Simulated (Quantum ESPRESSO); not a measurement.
# MnAs: parallel and opposed starts, part 2 of 2

A self-consistent run ends on one state, which hangs on the start. Several orders of MnAs are started in Quantum ESPRESSO and their energies compared.

Quantum ESPRESSO 7.5; PBEsol; plane waves with GBRV 1.5 PBEsol potentials, no spin-orbit coupling.

So far, largest spin moment in the atom's sphere (μB): step 2 (start 1: ferro ++) 3.14; step 3 (antiferromagnetic, Kohn–Sham states 28, start moments [3.5 …) 3.00.

The database entry behind the starting cell differs from later determinations by our own check (0.1 to 0.3 % short, probably kX units), so it need not match the best structure at ambient conditions.

**4. Run 3, typed as antiferro q=(0,1/2,0) +−+−**

The cell is doubled to 8 atoms to hold this order. The wavevector q is in fractions of the reciprocal vectors of the crystal's primitive cell, as the cells of these inputs are built from it; moments change sign between cells as cos(2π q·R).

Input file pw.in:

```
&CONTROL
  calculation = 'scf'
  prefix = 'pwscf'
  outdir = './tmp'
  pseudo_dir = './pseudo'
  disk_io = 'nowf'
/
&SYSTEM
  ibrav = 0
  celldm(1) = 8
  nat = 8
  ntyp = 3
  ecutwfc = 40
  ecutrho = 280
  nbnd = 52
  occupations = 'smearing'
  smearing = 'fd'
  degauss = 0.00367493
  nspin = 2
  starting_magnetization(1) = 0.2333
  starting_magnetization(2) = -0.2333
  starting_magnetization(3) = 0
/
&ELECTRONS
  conv_thr = 1.6d-08
  electron_maxstep = 150
  mixing_beta = 0.3
/
ATOMIC_SPECIES
Mn1    54.9380 mn_pbesol_v1.5.uspp.F.UPF
Mn2    54.9380 mn_pbesol_v1.5.uspp.F.UPF
As     74.9216 as_pbesol_v1.uspp.F.UPF
CELL_PARAMETERS alat
   0.8763604902952    0.0000000000000    0.0000000000000
  -0.8763604902952    1.5179008949182    0.0000000000000
   0.0000000000000    0.0000000000000    1.3443039219057
ATOMIC_POSITIONS crystal
Mn1     0.0000000000    0.0000000000    0.0000000000
Mn2     0.0000000000    0.5000000000    0.0000000000
Mn1     0.0000000000    0.0000000000    0.5000000000
Mn2     0.0000000000    0.5000000000    0.5000000000
As      0.3333333333    0.3333333334    0.2500000000
As      0.3333333333    0.8333333333    0.2500000000
As      0.6666666667    0.1666666666    0.7500000000
As      0.6666666667    0.6666666666    0.7500000000
K_POINTS automatic
14 7 8 0 0 0
```

Launch:

```console
$ OMP_NUM_THREADS=1 mpirun -n 4 pw.x -nk 4 -in pw.in > pw.out
```

The program printed:

```text
     [... lines left out ...]
Program PWSCF v.7.5 starts
     [... lines left out ...]
     number of atoms/cell      =            8
     [... lines left out ...]
     number of electrons       =        80.00
     number of Kohn-Sham states=           52
     kinetic-energy cutoff     =      40.0000  Ry
     charge density cutoff     =     280.0000  Ry
     scf convergence threshold =      1.6E-08
     [... lines left out ...]
      8 Sym. Ops., with inversion, found ( 4 have fractional translation)
     [... lines left out ...]
     number of k points=   160  Fermi-Dirac smearing, width (Ry)=  0.0037
     [... lines left out ...]
     iteration # 13     ecut=    40.00 Ry     beta= 0.30
     [... lines left out ...]
     Magnetic moment per site  (integrated on atomic sphere of radius R)
     atom   1 (R=0.251)  charge= 13.3610  magn=  3.0013
     atom   2 (R=0.251)  charge= 13.3612  magn= -3.0013
     atom   3 (R=0.251)  charge= 13.3610  magn=  3.0013
     atom   4 (R=0.251)  charge= 13.3612  magn= -3.0013
     atom   5 (R=0.251)  charge=  2.9852  magn=  0.0230
     atom   6 (R=0.251)  charge=  2.9850  magn= -0.0230
     atom   7 (R=0.251)  charge=  2.9850  magn= -0.0230
     atom   8 (R=0.251)  charge=  2.9852  magn=  0.0230
     [... lines left out ...]
     the Fermi energy is    10.9577 ev
!    total energy              =   -1004.31902753 Ry
     estimated scf accuracy    <          8.0E-09 Ry
     smearing contrib. (-TS)   =      -0.00358404 Ry
     [... lines left out ...]
     total magnetization       =     0.00 Bohr mag/cell
     absolute magnetization    =    13.16 Bohr mag/cell
     convergence has been achieved in  13 iterations
```

Elapsed: 10 min, on 4 MPI ranks of Intel Xeon at 2.70GHz, shared host; peak memory 1.6 GiB.

Spin moment in the atom's sphere by atom:

| atom | spin moment in the atom's sphere (μB) |
| --- | --- |
| Mn1 | 3.00 |
| Mn2 | -3.00 |
| Mn3 | 3.00 |
| Mn4 | -3.00 |
| As5 | 0.02 |
| As6 | -0.02 |
| As7 | -0.02 |
| As8 | 0.02 |

Numbers from this step:

- smearing term TS: 0.04876 eV
- magnetization: 0 μB
- absolute magnetization: 13.16 μB
- final state: antiferromagnetic

**5. Run 4 (antiferro q=(0,0,1/2) +−+−)**

The cell is doubled to 8 atoms to hold this order.

Input file pw.in:

```
&CONTROL
  calculation = 'scf'
  prefix = 'pwscf'
  outdir = './tmp'
  pseudo_dir = './pseudo'
  disk_io = 'nowf'
/
&SYSTEM
  ibrav = 0
  celldm(1) = 8
  nat = 8
  ntyp = 3
  ecutwfc = 40
  ecutrho = 280
  nbnd = 52
  occupations = 'smearing'
  smearing = 'fd'
  degauss = 0.00367493
  nspin = 2
  starting_magnetization(1) = 0.2333
  starting_magnetization(2) = -0.2333
  starting_magnetization(3) = 0
/
&ELECTRONS
  conv_thr = 1.6d-08
  electron_maxstep = 150
  mixing_beta = 0.3
/
ATOMIC_SPECIES
Mn1    54.9380 mn_pbesol_v1.5.uspp.F.UPF
Mn2    54.9380 mn_pbesol_v1.5.uspp.F.UPF
As     74.9216 as_pbesol_v1.uspp.F.UPF
CELL_PARAMETERS alat
   0.8763604902952    0.0000000000000    0.0000000000000
  -0.4381802451476    0.7589504474591    0.0000000000000
   0.0000000000000    0.0000000000000    2.6886078438113
ATOMIC_POSITIONS crystal
Mn1     0.0000000000    0.0000000000    0.0000000000
Mn2     0.0000000000    0.0000000000    0.5000000000
Mn1     0.0000000000    0.0000000000    0.2500000000
Mn2     0.0000000000    0.0000000000    0.7500000000
As      0.3333333333    0.6666666667    0.1250000000
As      0.3333333333    0.6666666667    0.6250000000
As      0.6666666667    0.3333333333    0.3750000000
As      0.6666666667    0.3333333333    0.8750000000
K_POINTS automatic
14 14 4 0 0 0
```

The program printed:

```text
     [... lines left out ...]
Program PWSCF v.7.5 starts
     [... lines left out ...]
     number of atoms/cell      =            8
     [... lines left out ...]
     number of electrons       =        80.00
     number of Kohn-Sham states=           52
     kinetic-energy cutoff     =      40.0000  Ry
     charge density cutoff     =     280.0000  Ry
     scf convergence threshold =      1.6E-08
     [... lines left out ...]
     12 Sym. Ops. (no inversion) found ( 6 have fractional translation)
     [... lines left out ...]
     number of k points=    72  Fermi-Dirac smearing, width (Ry)=  0.0037
     [... lines left out ...]
     iteration # 15     ecut=    40.00 Ry     beta= 0.30
     [... lines left out ...]
     Magnetic moment per site  (integrated on atomic sphere of radius R)
     atom   1 (R=0.251)  charge= 13.3567  magn=  3.0732
     atom   2 (R=0.251)  charge= 13.3568  magn= -3.0732
     atom   3 (R=0.251)  charge= 13.3567  magn=  3.0732
     atom   4 (R=0.251)  charge= 13.3568  magn= -3.0732
     atom   5 (R=0.251)  charge=  2.9813  magn= -0.1162
     atom   6 (R=0.251)  charge=  2.9813  magn=  0.1162
     atom   7 (R=0.251)  charge=  2.9939  magn=  0.0000
     atom   8 (R=0.251)  charge=  2.9939  magn=  0.0000
     [... lines left out ...]
     the Fermi energy is    11.0448 ev
!    total energy              =   -1004.33546474 Ry
     estimated scf accuracy    <          3.3E-09 Ry
     smearing contrib. (-TS)   =      -0.00299359 Ry
     [... lines left out ...]
     total magnetization       =    -0.00 Bohr mag/cell
     absolute magnetization    =    13.59 Bohr mag/cell
     convergence has been achieved in  15 iterations
```

Run time: 5 min. Hardware: 4 MPI ranks; peak memory 1.1 GiB.

This step gave:

| Property | Result |
| --- | --- |
| smearing term TS | 0.04073 eV |
| magnetization | 0 μB |
| absolute magnetization | 13.59 μB |
| final state | antiferromagnetic |
| largest moment | 3.073 μB |

**6. The states side by side**

An order is kept where moments of 0.15 μB or more survive with the typed signs; meshes match where a doubled cell samples the same k points as the first cell.

Orders:

```csv
start,final state,typed order kept,energy over the lowest (meV a seeded atom),largest site moment (μB),net moment (μB a cell of the first run),mesh matched,CPU time (s)
ferro ++,ferromagnetic,yes,0,3.142,6.248,yes,434.6
antiferro +-,antiferromagnetic,yes,73.24,3.004,0,yes,627
"antiferro q=(0,1/2,0) +-+-",antiferromagnetic,yes,73.1,3.001,0,yes,2386
"antiferro q=(0,0,1/2) +-+-",antiferromagnetic,yes,17.19,3.073,0,yes,1194
```

**7. Outcome**

```yaml
lowest_state_found: ferromagnetic (from ferro ++)
largest_site_moment: 3.14 μB
next_state_with_moments: antiferromagnetic, 17.2 meV a seeded atom higher
```

**Reading.** This is the lowest of 4 collinear or spinless starts, no proof of the ground state.

[Logs and program files are shortened in this print: banners, set-up blocks, solver, clock and traceback lines can be left out without a mark of their own.]

[Logs are printed without paths, hosts, clocks, repeated set-up lines and the standing remarks that a program may print on its own settings, such as how far it seeks lower states.]

[Hosts, paths, dates, database ids (printed as entryN), source tags and the programs' standing remarks are cut or masked in the printed files.]

[Where a cell is said to come from a database of computed structures, the database is the Materials Project.]
